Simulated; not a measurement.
**Bi_Zn (+1) in a 54-atom cell of ZnS (F-43m)**

One charge state (+1) of a substitutional impurity in ZnS (F-43m), run in a cell of 54 host atoms with 1 Zn taken out and 1 Bi put in.

Calculated with an electronic-structure code; plane-wave PAW DFT, r2SCAN; relaxation and single points of a defect supercell at fixed charge in a uniform background.

## (1) Set-up

The cell holds 54 atoms: 26 Zn, 27 S and 1 Bi. Cell: a = 11.435 Å, b = 11.435 Å, c = 11.435 Å, α = 60.0°, β = 60.0°, γ = 60.0°. It derives from ZnS (space group F-43m). Nearest the centre at fractional (0.667, 0.333, 0.667): Bi47 at 0.00 Å, S22 at 2.33 Å, S40 at 2.33 Å, S24 at 2.33 Å, S28 at 2.33 Å, Zn43 at 3.81 Å, Zn35 at 3.81 Å, Zn11 at 3.81 Å. The cell carries charge +1.

As a file:

```xyz
54
Lattice="0.0000 8.0855 8.0855 8.0855 0.0000 8.0855 8.0855 8.0855 0.0000" Properties=species:S:1:pos:R:3 pbc="T T T"
Zn    0.0000    0.0000    0.0000
S     4.0427    4.0427    4.0427
Zn    2.6952    2.6952    0.0000
S     6.7379    6.7379    4.0427
Zn    5.3903    5.3903    0.0000
S     9.4331    9.4331    4.0427
Zn    2.6952    0.0000    2.6952
S     6.7379    4.0427    6.7379
Zn    5.3903    2.6952    2.6952
S     9.4331    6.7379    6.7379
Zn    8.0855    5.3903    2.6952
S    12.1282    9.4331    6.7379
Zn    5.3903    0.0000    5.3903
S     9.4331    4.0427    9.4331
Zn    8.0855    2.6952    5.3903
S    12.1282    6.7379    9.4331
Zn   10.7806    5.3903    5.3903
S    14.8234    9.4331    9.4331
Zn    0.0000    2.6952    2.6952
S     4.0427    6.7379    6.7379
Zn    2.6952    5.3903    2.6952
S     6.7379    9.4331    6.7379
Zn    5.3903    8.0855    2.6952
S     9.4331   12.1282    6.7379
Zn    2.6952    2.6952    5.3903
S     6.7379    6.7379    9.4331
Zn    5.3903    5.3903    5.3903
S     9.4331    9.4331    9.4331
Zn    8.0855    8.0855    5.3903
S    12.1282   12.1282    9.4331
Zn    5.3903    2.6952    8.0855
S     9.4331    6.7379   12.1282
Zn    8.0855    5.3903    8.0855
S    12.1282    9.4331   12.1282
Zn   10.7806    8.0855    8.0855
S    14.8234   12.1282   12.1282
Zn    0.0000    5.3903    5.3903
S     4.0427    9.4331    9.4331
Zn    2.6952    8.0855    5.3903
S     6.7379   12.1282    9.4331
Zn    5.3903   10.7806    5.3903
S     9.4331   14.8234    9.4331
Zn    2.6952    5.3903    8.0855
S     6.7379    9.4331   12.1282
Zn    5.3903    8.0855    8.0855
S     9.4331   12.1282   12.1282
Bi    8.0855   10.7806    8.0855
S    12.1282   14.8234   12.1282
Zn    5.3903    5.3903   10.7806
S     9.4331    9.4331   14.8234
Zn    8.0855    8.0855   10.7806
S    12.1282   12.1282   14.8234
Zn   10.7806   10.7806   10.7806
S    14.8234   14.8234   14.8234
```

Screening for the image-charge correction: ε∞ = 6.09, ε0 = 9.21, computed on the host (DFPT, PBEsol, on the r2SCAN cell), and a cell off the functional's own equilibrium shifts the ionic part.

The cell's shortest repeat is 11.4 Å.

## (2) Geometry, r2SCAN

Each atom starts 0.05 Å or so off its site in a random direction: a symmetric start keeps its symmetry, and would miss off-centre moves and Jahn–Teller distortions. Forces are taken at one point at (¼, ¼, ¼). The cell holds 1 electron fewer than the neutral one, with a uniform background that keeps it neutral on the whole.

qp1.relax/input.yaml

```yaml
crystal:
  lattice:
    - [0.0, 2.69516123, 2.69516123]
    - [2.69516123, 0.0, 2.69516123]
    - [2.69516123, 2.69516123, 0.0]
  atoms:
    - { symbol: Zn, position: [0.0, 0.0, 0.0] }
    - { symbol: S, position: [0.75, 0.75, 0.75] }
  supercell: [3, 3, 3]
  defects: [{ substitution: { at: 46, symbol: Bi } }]
total_charge: 1
basis:
  ecutwfc: 500
  xc_grid: 2
hamiltonian:
  xc: r2scan
  pseudopotentials: { kind: paw, paw: { folder: soft_1 } }
kpoints:
  mp_grid: { grid: [1, 1, 1], shift: [0.25, 0.25, 0.25] }
scf:
  occupations: { method: fixed }
  max_iter: 80
output:
  forces: true
  charged_corrections: { epsilon: 6.09, static_epsilon: 9.21 }
relax:
  f_tol: 0.02
  max_steps: 80
  random_displacement: { amplitude: 0.05, seed: 9568 }
checkpoint:
  write: "../qp1.relax.run"
  compress: false
  write_wavefunctions: true
  write_every: 100000
```

Started as:

```console
$ dft run input.yaml --threads 4 --pin off --max-ram 15073MiB --backend cpu --events-out ev --progress --plain --runs-dir out
```

Numbers of over 12 decimals in the logs are rounded to 6 here.

The program printed:

```text
[... repeated set-up lines and file paths are left out, and long positions are rounded to six places ...]
Engine: dft, x86_64-unknown-linux-gnu
Pseudopotentials: kind: paw
Pseudopotential: Zn, paw, valence charge 12, recommended cutoff 500 eV (meta_gga), soft_1/Zn.paw
Pseudopotential: S, paw, valence charge 6, recommended cutoff 500 eV (meta_gga), soft_1/S.paw
Pseudopotential: Bi, paw, valence charge 15, recommended cutoff 500 eV (meta_gga), soft_1/Bi.paw
Functional definition: r2SCAN
  parameter k0 = 0.174
  parameter k1 = 0.065
  parameter a1 = 4.9479
  exchange = r2scan_x(k0 = k0, k1 = k1, a1 = a1)
  correlation = r2scan_c
Crystal: 54 atoms, lattice volume = 1057.178 Å³
Basis set: ecut = 500 eV, 26813 PW (Γ), exchange–correlation on 180×180×180 points (8 copies of the dense FFT grid, shifted against one another)
Bands: 298, of which v1, the nominal top of the filled ones, is band 244 counted from 1 (243 counted from 0)
Symmetry: 1 space group operations
k-points: 1
Non-local potential: Zn, projectors of the file, l = 0: 2, l = 1: 2, l = 2: 3, l = 3: 1
Non-local potential: S, projectors of the file, l = 0: 2, l = 1: 2, l = 2: 1
Non-local potential: Bi, projectors of the file, l = 0: 2, l = 1: 2, l = 2: 2, l = 3: 1
PAW form: soft (Blöchl's): semilocal exchange-correlation on the pseudo side does not see the compensation charge
PAW frozen core: Zn, regenerated for the run's functional (the file was generated under x = pbe(κ = 0.804, μ = 0.219515), c = pbe(β = 0.066725))
PAW frozen core: S, regenerated for the run's functional (the file was generated under x = pbe(κ = 0.804, μ = 0.219515), c = pbe(β = 0.066725))
PAW frozen core: Bi, regenerated for the run's functional (the file was generated under x = pbe(κ = 0.804, μ = 0.219515), c = pbe(β = 0.066725))
PAW one-centre angular grid: Zn, 590 points (default); XC on 160 Gauss nodes
PAW one-centre angular grid: S, 302 points (default); XC on 160 Gauss nodes
PAW one-centre angular grid: Bi, 590 points (default); XC on 160 Gauss nodes
Initial density: superposition of atomic densities (chi_scale 0.1, normalization cell, long waves kept (reshape's long-wave potential 0.12 eV rms))
Initial wavefunctions: pseudopotential atomic-orbital guess
Functional: x = r2scan, c = r2scan; τ floored in thin density (d = 2e-4 eV/Å³)
SCF iter   1: F=—  HF=-123392.832192 eV  |F-HF|=—  |Δ(HF+E_count)|=         —  Δρ=6.18e-2  dr2=2.53e1  dr2_τ=4.32e-1  ethr=3.10e-3  ⟨swp⟩=5.0  Hψ=1084  notcnv=0  defer=50
preconditioner: auto → Resta (q_TF=auto, 2.398 Å⁻¹)  ε∞=5.2  [insulator: Δε(μ)=1.225 eV  Ē_g=12.382 eV  n_scr=258 (ndim 8)  ℏωp=25.2 eV  f_vac=0.000  ε∞_Penn≈5.2]
SCF iter   2: F=—  HF=-123388.695603 eV  |F-HF|=—  |Δ(HF+E_count)|=    4.14e0  Δρ=1.88e-2  dr2=4.01e0  dr2_τ=5.98e-2  ethr=3.10e-3  ⟨swp⟩=3.0  Hψ=545  notcnv=0  defer=50
SCF iter   3: F=—  HF=-123388.571524 eV  |F-HF|=—  |Δ(HF+E_count)|=   1.24e-1  Δρ=1.38e-2  dr2=1.61e0  dr2_τ=1.62e-2  ethr=8.23e-4  ⟨swp⟩=3.0  Hψ=467  notcnv=0  defer=52
SCF iter   4: F=—  HF=-123388.486321 eV  |F-HF|=—  |Δ(HF+E_count)|=   8.52e-2  Δρ=4.71e-3  dr2=1.54e-1  dr2_τ=1.80e-3  ethr=3.30e-4  ⟨swp⟩=3.0  Hψ=543  notcnv=0  defer=52
SCF iter   5: F=—  HF=-123388.522021 eV  |F-HF|=—  |Δ(HF+E_count)|=   3.57e-2  Δρ=1.44e-3  dr2=1.23e-2  dr2_τ=5.88e-4  ethr=3.15e-5  ⟨swp⟩=3.0  Hψ=491  notcnv=0  defer=52
SCF iter   6: F=—  HF=-123388.521878 eV  |F-HF|=—  |Δ(HF+E_count)|=   1.43e-4  Δρ=6.87e-4  dr2=2.75e-3  dr2_τ=3.09e-5  ethr=2.52e-6  ⟨swp⟩=2.0  Hψ=494  notcnv=0  defer=52
SCF iter   7: F=—  HF=-123388.522827 eV  |F-HF|=—  |Δ(HF+E_count)|=   9.50e-4  Δρ=3.18e-4  dr2=7.17e-4  dr2_τ=9.74e-6  ethr=5.64e-7  ⟨swp⟩=2.0  Hψ=508  notcnv=0  defer=52
SCF iter   8: F=—  HF=-123388.522905 eV  |F-HF|=—  |Δ(HF+E_count)|=   7.83e-5  Δρ=1.00e-4  dr2=4.60e-5  dr2_τ=1.02e-6  ethr=1.47e-7  ⟨swp⟩=2.0  Hψ=460  notcnv=0  defer=52
SCF iter   9: F=-123388.522935 eV  HF=-123388.522936 eV  |F-HF|=1.44e-6  |Δ(HF+E_count)|=   3.06e-5  Δρ=2.49e-5  dr2=3.59e-6  dr2_τ=1.36e-7  ethr=2.05e-9  ⟨swp⟩=5.0  Hψ=1243  notcnv=0
SCF 1 converged in 9 iterations: F = -123388.522935 eV  dr2 = 3.59e-6
  greatest PAW one-centre occupation: 0.987 electrons in one spin orbital (limit 2), on the Bi atom at site 46 (counted from 0), in its partial waves of l = 2
relax step   1: F+E_penalty+E_count = -123388.52293460 eV  Δ(F+E_penalty+E_count) = +0.000e0 eV  max|allowed force component| = 3.997e0 eV/Å  Δτ_max = 0.0000 Å  (9 SCF iters, dr2 threshold 1.00e-5 eV, accepted)
[... the SCF cycles and remarks between the steps are left out from here to the last step ...]
relax step   2: F+E_penalty+E_count = -123391.70157635 eV  Δ(F+E_penalty+E_count) = -3.179e0 eV  max|allowed force component| = 1.367e0 eV/Å  Δτ_max = 0.1949 Å  (6 SCF iters, dr2 threshold 1.00e-4 eV, accepted)
relax step   3: F+E_penalty+E_count = -123392.62405454 eV  Δ(F+E_penalty+E_count) = -9.225e-1 eV  max|allowed force component| = 1.483e-1 eV/Å  Δτ_max = 0.1860 Å  (6 SCF iters, dr2 threshold 1.00e-4 eV, accepted)
relax step   4: F+E_penalty+E_count = -123392.64357048 eV  Δ(F+E_penalty+E_count) = -1.952e-2 eV  max|allowed force component| = 4.134e-2 eV/Å  Δτ_max = 0.0289 Å  (7 SCF iters, dr2 threshold 1.37e-6 eV, accepted)
relax step   5: F+E_penalty+E_count = -123392.64673856 eV  Δ(F+E_penalty+E_count) = -3.168e-3 eV  max|allowed force component| = 2.665e-2 eV/Å  Δτ_max = 0.0176 Å  (7 SCF iters, accepted)
relax step   6: F+E_penalty+E_count = -123392.64917950 eV  Δ(F+E_penalty+E_count) = -2.441e-3 eV  max|allowed force component| = 2.125e-2 eV/Å  Δτ_max = 0.0365 Å  (7 SCF iters, accepted)
SCF iter   1: F=—  HF=-123392.629724 eV  |F-HF|=—  |Δ(HF+E_count)|=         —  Δρ=7.77e-4  dr2=4.00e-3  dr2_τ=2.11e-2  ethr=8.61e-6  ⟨swp⟩=8.0  Hψ=815  notcnv=0  defer=52
SCF iter   2: F=—  HF=-123392.649050 eV  |F-HF|=—  |Δ(HF+E_count)|=   1.93e-2  Δρ=4.02e-4  dr2=8.21e-4  dr2_τ=3.09e-5  ethr=8.19e-7  ⟨swp⟩=3.0  Hψ=787  notcnv=0  defer=52
SCF iter   3: F=—  HF=-123392.649262 eV  |F-HF|=—  |Δ(HF+E_count)|=   2.13e-4  Δρ=1.78e-4  dr2=1.80e-4  dr2_τ=4.81e-6  ethr=1.68e-7  ⟨swp⟩=2.0  Hψ=492  notcnv=0  defer=51
SCF iter   4: F=—  HF=-123392.649343 eV  |F-HF|=—  |Δ(HF+E_count)|=   8.05e-5  Δρ=2.91e-5  dr2=8.10e-6  dr2_τ=2.59e-7  ethr=3.69e-8  ⟨swp⟩=2.0  Hψ=492  notcnv=0  defer=50
SCF iter   5: F=—  HF=-123392.650014 eV  |F-HF|=—  |Δ(HF+E_count)|=   6.71e-4  Δρ=3.16e-5  dr2=5.53e-6  dr2_τ=5.91e-8  ethr=1.66e-9  ⟨swp⟩=2.0  Hψ=492  notcnv=0  defer=50
SCF iter   6: F=—  HF=-123392.650011 eV  |F-HF|=—  |Δ(HF+E_count)|=   2.69e-6  Δρ=4.37e-6  dr2=2.12e-7  dr2_τ=4.05e-9  ethr=1.13e-9  ⟨swp⟩=2.0  Hψ=460  notcnv=0  defer=50
SCF iter   7: F=-123392.650011 eV  HF=-123392.650011 eV  |F-HF|=6.98e-10  |Δ(HF+E_count)|=   5.40e-8  Δρ=8.12e-7  dr2=1.15e-8  dr2_τ=3.27e-10  ethr=2.05e-11  ⟨swp⟩=5.0  Hψ=1183  notcnv=0
SCF 7 converged in 7 iterations: F = -123392.650011 eV  dr2 = 1.15e-8
relax step   7: F+E_penalty+E_count = -123392.65001144 eV  Δ(F+E_penalty+E_count) = -8.319e-4 eV  max|allowed force component| = 1.404e-2 eV/Å  Δτ_max = 0.0282 Å  (7 SCF iters, accepted)
NSCF: frozen V_eff on 1 k-points
the band table was solved once a step of the walk had ended and its energy, with any forces and stress, was formed, with the checks that follow a solve (1293 applications of the Hamiltonian). They found nothing against the state; [...]
iter 1 solved again at ethr=2.36e-12 eV; its pass at ethr=3.10e-3 eV (dr2=1.15e-8 eV) is discarded
SCF iter   1: F=—  HF=-123392.650011 eV  |F-HF|=—  |Δ(HF+E_count)|=         —  Δρ=8.12e-7  dr2=1.15e-8  dr2_τ=3.26e-10  ethr=2.36e-12  ⟨swp⟩=2.0  Hψ=1060  notcnv=0
SCF iter   2: F=-123392.650011 eV  HF=-123392.650011 eV  |F-HF|=1.11e-9  |Δ(HF+E_count)|=   1.66e-9  Δρ=5.37e-7  dr2=5.15e-9  dr2_τ=4.49e-11  ethr=2.36e-12  ⟨swp⟩=3.0  Hψ=790  notcnv=0
SCF 8 converged in 2 iterations: F = -123392.650011 eV  dr2 = 5.15e-9
NSCF: frozen V_eff on 1 k-points
the band table was solved once a step of the walk had ended and its energy, with any forces and stress, was formed, with the checks that follow a solve (901 applications of the Hamiltonian). They found nothing against the state; [...]
SCF converged after 2 iterations
Free energy (F): -123392.650011 eV
Harris-Foulkes:  -123392.650011 eV  (|F-HF|=1.11e-9)
Internal energy: -123392.650011 eV  (E = F + TS)
E sigma→0 (E₀):  -123392.650011 eV
Fermi energy:    5.870126 eV
--- Per-component energies (eV) ---
  E_band       = -86.977295
  E_kinetic    = 6915.323805
  E_local      = -60365.698684  (includes V_loc(G=0)·N_el)
  E_nonlocal   = 22819.351387
  E_hartree    = 23074.604011
  E_xc         = -4226.989751
  E_vxc        = -3881.681827  (∫ρ·V_xc dr)
  E_paw        = -77168.342764  (= ΣΔE_a)
  E_vpaw       = -11913.814621  (= ΣTr[D̂ρ^β])
  E_aug_tail   = 0.001982  (compensation charges beyond the density's cutoff)
  E_vtau       = 190.332440  (kinetic-family band-sum trace: ∫τ·v_τ [+ j·A + Jᵃ·Aᵃ] dr)
  E_ewald      = -34434.063619
  E_core_change = -6.836378  (= ΣΔE_core)
  E_smearing   = -0.000000  (= −TS)
  E_closure    = -0.000000  (closes the sum)
  E_deformation_potential = 12.179972  (in the stress; not in F)
  Σ components = -123392.650011   (vs F -123392.650011, Δ=0.00e0)
--- Forces (eV/Å), atoms counted from 1 ---
  atom   1  Zn     0.00152112    -0.00033595     0.00088468
  atom   2  S     -0.00387005     0.00486625     0.00663702
  [... 8 atoms left out ...]
  atom  11  Zn    -0.00009414     0.00466862     0.00287612
  [... 10 atoms left out ...]
  atom  22  S      0.00351694     0.00357338     0.00863896
  [... 1 atom left out ...]
  atom  24  S      0.00034247    -0.00471580    -0.00976739
  atom  25  Zn    -0.00565666     0.00290902     0.00447803
  [... 2 atoms left out ...]
  atom  28  S     -0.00382702    -0.01011954    -0.00188227
  [... 6 atoms left out ...]
  atom  35  Zn     0.00047815     0.00709275    -0.00082425
  [... 4 atoms left out ...]
  atom  40  S     -0.01103200    -0.00211173     0.00011925
  [... 2 atoms left out ...]
  atom  43  Zn     0.00838936     0.00648543     0.00132771
  [... 3 atoms left out ...]
  atom  47  Bi     0.01047866     0.00439254    -0.00346138
  [... 5 atoms left out ...]
  atom  53  Zn     0.00849212     0.00235433     0.00760186
  [... 1 atom left out ...]
  max |Σ_I F_I| component: 5.59e-4 eV/Å
--- Charged-cell corrections in eV (Makov–Payne, q = +1.000 e, ε = 9.210) ---
  F (periodic)     = -123392.650011  (uncorrected; the corrections below are reported, never added to it)
  E_corr1          = +0.221642  (monopole, q²α_M/2εL)
  F Makov-Payne    = -123392.428369  (F + E_corr1; no measured alignment; for a localised charge, not one spread in a band: unchecked)
  no potential alignment in this run, which stands beside a crystal: run the host's input off dft write-host-input, and read the two finished runs by dft place-levels (neither reads a slab, a wire or a sheet, whose cell leaves a vacuum)
--- Band table (eV) ---
  k-point 0: bands = ["-17.5716", "-17.5483", "-17.5480", "-17.5152", [... 290 left out ...] "13.0453", "13.0459", "13.0516", "13.1698"]
--- Relaxed structure (7 steps of the walk, 7 accepted, 0 SCFs on fresh bases) ---
  F+E_penalty+E_count = -123392.65001144 eV   max|allowed force component| = 1.404e-2 eV/Å
  atoms:
    - { symbol: Zn, position: [0.000253, -0.001761, 0.000355] }
    - { symbol: S, position: [0.252192, 0.248839, 0.252550] }
    [... 8 atoms left out ...]
    - { symbol: Zn, position: [0.007531, 0.333232, 0.667148] }
    [... 10 atoms left out ...]
    - { symbol: S, position: [0.578112, 0.244274, 0.578236] }
    [... 1 atom left out ...]
    - { symbol: S, position: [0.569308, 0.235582, 0.954389] }
    - { symbol: Zn, position: [0.321441, 0.334793, 0.007266] }
    [... 2 atoms left out ...]
    - { symbol: S, position: [0.569192, 0.620638, 0.569446] }
    [... 6 atoms left out ...]
    - { symbol: Zn, position: [0.321437, 0.673307, 0.668550] }
    [... 4 atoms left out ...]
    - { symbol: S, position: [0.954423, 0.235547, 0.569403] }
    [... 2 atoms left out ...]
    - { symbol: Zn, position: [0.666997, 0.333074, 0.007687] }
    [... 3 atoms left out ...]
    - { symbol: Bi, position: [0.671737, 0.337881, 0.671582] }
    [... 5 atoms left out ...]
    - { symbol: Zn, position: [0.666883, 0.673655, 0.667174] }
    [... 1 atom left out ...]
```

The job ended after 3.4 min (4 threads of Intel Xeon Platinum 8259CL at 2.50GHz (Skylake/Cascade Lake), shared host; peak memory 3 GiB; 12 min of CPU time).

The steps of the relaxation:

```csv
step,energy less that of the first step (eV),largest force component (eV/Å)
1,0.0000,3.9975
2,-3.1786,1.3673
3,-4.1011,0.1483
4,-4.1206,0.0413
5,-4.1238,0.0266
6,-4.1262,0.0212
7,-4.1271,0.0140
```

The atoms that moved most (Å, from the sites as typed, ahead of the random displacement, the mean shift of all atoms taken out):

```csv
atom,dx,dy,dz,length
S40,-0.231,0.187,0.188,0.352
S28,0.188,-0.232,0.187,0.352
S24,0.187,0.186,-0.230,0.350
S22,-0.089,-0.089,-0.089,0.154
Bi47,0.075,0.076,0.077,0.131
Zn35,0.067,-0.086,-0.043,0.117
Zn25,0.069,-0.043,-0.085,0.117
Zn9,-0.084,-0.044,0.068,0.117
```

The largest force component ends at 0.0140 eV/Å, within the tolerance of 0.02 eV/Å. The energy fell by 4.13 eV, counted from the randomly displaced start.

Neighbours of Bi47 at the end:

```csv
atom,distance (Å)
S22,2.620
S40,2.644
S28,2.645
S24,2.645
Zn53,3.787
Zn11,3.788
Zn43,3.789
Zn9,3.921
Zn51,3.921
Zn5,3.922
Zn37,3.923
Zn35,3.924
Zn25,3.926
Zn45,3.970
Zn41,3.971
Zn29,3.971
```

(Continued in part 2 of 2.)

[Logs are printed without paths, hosts, clocks, repeated set-up lines and the standing remarks that a program may print on its own settings, such as how far it seeks lower states.]

[Hosts, paths, dates, database ids (printed as entryN), source tags and the programs' standing remarks are cut or masked in the printed files.]

[A defect's name tells the site on which it was built; relaxed atoms can leave that site.]

[For some hosts the program warned that the k-mesh of the response run may be too coarse for force constants and the static dielectric constant; such warnings are not shown here.]
